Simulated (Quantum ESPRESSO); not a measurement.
Records of electronic-structure calculations.

### Monolayer T-SnS2, strain -2 %: surface electronic structure

The cell holds 3 atoms: 2 S and 1 Sn. Cell: a = 3.566 Å, b = 3.566 Å, c = 17.934 Å, α = 90.0°, β = 90.0°, γ = 120.0°. It derives from SnS2. How the cell was made: sheets cut from a layered crystal; 1 sheet; biaxial strain (%): -2.; then relaxed. Regions: L1, 1 atom (1 S); L2, 1 atom (1 Sn); L3, 1 atom (1 S). Vacuum lies along c.

```xyz
3
Lattice="3.5662 0.0000 0.0000 -1.7831 3.0884 0.0000 0.0000 0.0000 17.9340" Properties=species:S:1:pos:R:3
S     0.0000    2.0590   10.4654
Sn    0.0000    0.0000    8.9670
S     1.7831    1.0295    7.4686
```

```yaml
method: DFT, PBEsol, plane waves, ultrasoft GBRV pseudopotentials, scalar-relativistic
program: Quantum ESPRESSO 7.5
settings_of_one_run: cutoff 544.2 eV, 12×12×1 k-mesh, fd occupations, smearing width 0.02 eV, gbrv-pbesol-1.5, 21 bands, spectral half width 0.1 eV, supercell matrix ([1, 0, 0], [0, 1, 0], [0, 0, 1]), weights of the smooth orbitals' plane-wave coefficients, renormalised
notes: Spin–orbit coupling is left out, which matters for the heavy atoms here. The affinity uses the Kohn–Sham gap, which is too small, so the true affinity is lower and the true ionisation potential usually higher.
ionisation_potential: 6.57 eV
electron_affinity_kohn_sham: 5.10 eV
```

The valence top of monolayer T-SnS2, strain -2 % lies 6.57 eV below the vacuum and the lowest empty level 5.10 eV. The gap on the path is indirect, from a point between Γ and M to M.

Wall times in the study that this comes from, which may hold more runs than are used here (SnS2, 3 atoms, cutoff 544.2 eV), on shared hosts:

| program | run | level | k-mesh | hardware | wall time |
| --- | --- | --- | --- | --- | --- |
| Quantum ESPRESSO's pw.x | relaxation of atoms | PBEsol+D3(BJ) | 6×6×1 | 4 MPI ranks of Arm Neoverse V2 | 36 s |
| Quantum ESPRESSO's pw.x | SCF | PBEsol | 12×12×1 | 4 MPI ranks of Arm Neoverse V2 | 20 s |
| Quantum ESPRESSO's pp.x and average.x | post-processing | PBEsol | 12×12×1 | 1 thread of Arm Neoverse V2 | 1.8 s |
| Quantum ESPRESSO's pw.x | bands at fixed density | PBEsol | – | 4 MPI ranks of Arm Neoverse V2 | 27 s |

Each time is that of one step. Some steps read the files of earlier runs, which need not all be listed here.

[Logs are printed without paths, hosts, clocks, repeated set-up lines and the standing remarks that a program may print on its own settings, such as how far it seeks lower states.]

[Hosts, paths, dates, database ids (printed as entryN), source tags and the programs' standing remarks are cut or masked in the printed files.]

[Maps of the electrostatic potential energy from the unnamed code leave out the sawtooth potential of an applied field or a dipole correction, so their vacuum need not be flat; work functions include it.]
